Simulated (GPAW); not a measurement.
Consider ScHO2 (R-3m).

```xyz
4
Lattice="1.6166 0.9333 4.5309 -1.6166 0.9333 4.5309 0.0000 -1.8667 4.5309" Properties=species:S:1:pos:R:3 pbc="T T T"
Sc    0.0000    0.0000    0.0000
O     0.0000    0.0000    5.5771
O     0.0000    0.0000    8.0157
H     0.0000    0.0000    6.7964
```

Absorber: atom 2, with 1 H at 1.22 Å and 3 Sc at 2.14 Å (distorted tetrahedral, site symmetry 3m). Method: GPAW, LDA, full core hole (charged cell), 16-atom cell with 5.9 Å between holes, 5×5×5 k points, dipole transitions, Gaussian full width 0.9 eV up to 4 eV, rising linearly to 3.5 eV at 25 eV.

Where do the maxima of the O K edge fall?

Main maxima up to 24 eV above the zero (height): 1.0 eV (1.35), 3.2 eV (2.25), 5.8 eV (1.37), 8.9 eV (2.00) and 15.4 eV (0.73). A K edge sees empty p states; the first features are O p mixed into the empty d states of the Sc neighbours, and the broad ones above probably into the cations' higher empty bands. The total-energy difference plus the lowest empty eigenvalue puts the zero at 535.48 eV. One term is added: -8.83 eV, since the hole is spin-paired here and a spin-polarised one costs that much less in the free atom (computed apart). The photon energy is then 526.65 eV. The functional and the charged cell's background leave an error in such absolute values: in the free atom LDA prices this hole 4.1 eV below PBE (computed apart), and PBE is itself good to a few eV.

The O K spectrum (energy from the lowest empty level; intensity scaled to a mean of 1 over the first 20 eV; polarised curves are means over the symmetry-equivalent atoms):

```tsv
E (eV)	isotropic	ε ⊥ c	ε ∥ c
-2.0	0.00	0.00	0.00
-1.0	0.00	0.00	0.00
0.0	0.55	0.43	0.80
1.0	1.35	1.45	1.16
2.0	0.51	0.55	0.43
3.0	2.09	2.42	1.44
4.0	0.62	0.71	0.43
5.0	0.89	0.79	1.09
6.0	1.35	1.43	1.19
7.0	1.21	1.10	1.42
8.0	1.51	0.89	2.74
9.0	1.99	0.79	4.40
10.0	1.46	0.89	2.59
11.0	1.15	1.00	1.45
12.0	0.98	1.03	0.89
13.0	0.71	0.75	0.63
14.0	0.63	0.69	0.50
15.0	0.72	0.82	0.51
16.0	0.70	0.79	0.51
17.0	0.52	0.54	0.50
18.0	0.42	0.40	0.47
19.0	0.49	0.52	0.42
20.0	0.59	0.68	0.41
21.0	0.63	0.73	0.44
22.0	0.62	0.71	0.45
23.0	0.64	0.74	0.43
24.0	0.67	0.80	0.40
25.0	0.71	0.88	0.39
26.0	0.80	1.00	0.41
27.0	0.92	1.15	0.46
28.0	1.02	1.27	0.53
29.0	1.04	1.25	0.63
30.0	0.97	1.08	0.76
31.0	0.87	0.86	0.89
32.0	0.80	0.71	0.97
```

The holes are only 5.9 Å apart, so the shape is probably not converged with cell size; no larger cell was run here. The mesh is coarse (0.24 Å⁻¹ between points), so small maxima may be mesh ripples. The structure is a computed Materials Project entry and may be a hypothetical form.

Wall times of the underlying runs (GPAW, LDA, ScHO2, cutoff 500 eV), all on 4 MPI ranks of AMD EPYC 7R13 (Zen 3), shared host:

| run | atoms | k-mesh | spectrum's k-mesh | empty bands | core hole | wall time |
| --- | --- | --- | --- | --- | --- | --- |
| SCF | 4 | 9×9×9 | – | – | – | 42 s |
| core-level spectrum | 16 | 4×4×4 | 5×5×5 | 120 | FCH | 2.3 min |

[Banner, clock and machine lines of the logs are left out without a mark of their own.]

[Logs are printed without paths, hosts, clocks, repeated set-up lines and the standing remarks that a program may print on its own settings, such as how far it seeks lower states.]

[Hosts, paths, dates, database ids (printed as entryN), source tags and the programs' standing remarks are cut or masked in the printed files.]

[Lists of maxima count a maximum above −3 eV only where it reaches 4 % of the highest in the window and stands out from its surroundings by 2 % of it (1.5 % where it reaches 55 %); shoulders and weaker maxima are passed over, and of the rest the first, up to two pre-edge ones and the few strongest are named.]
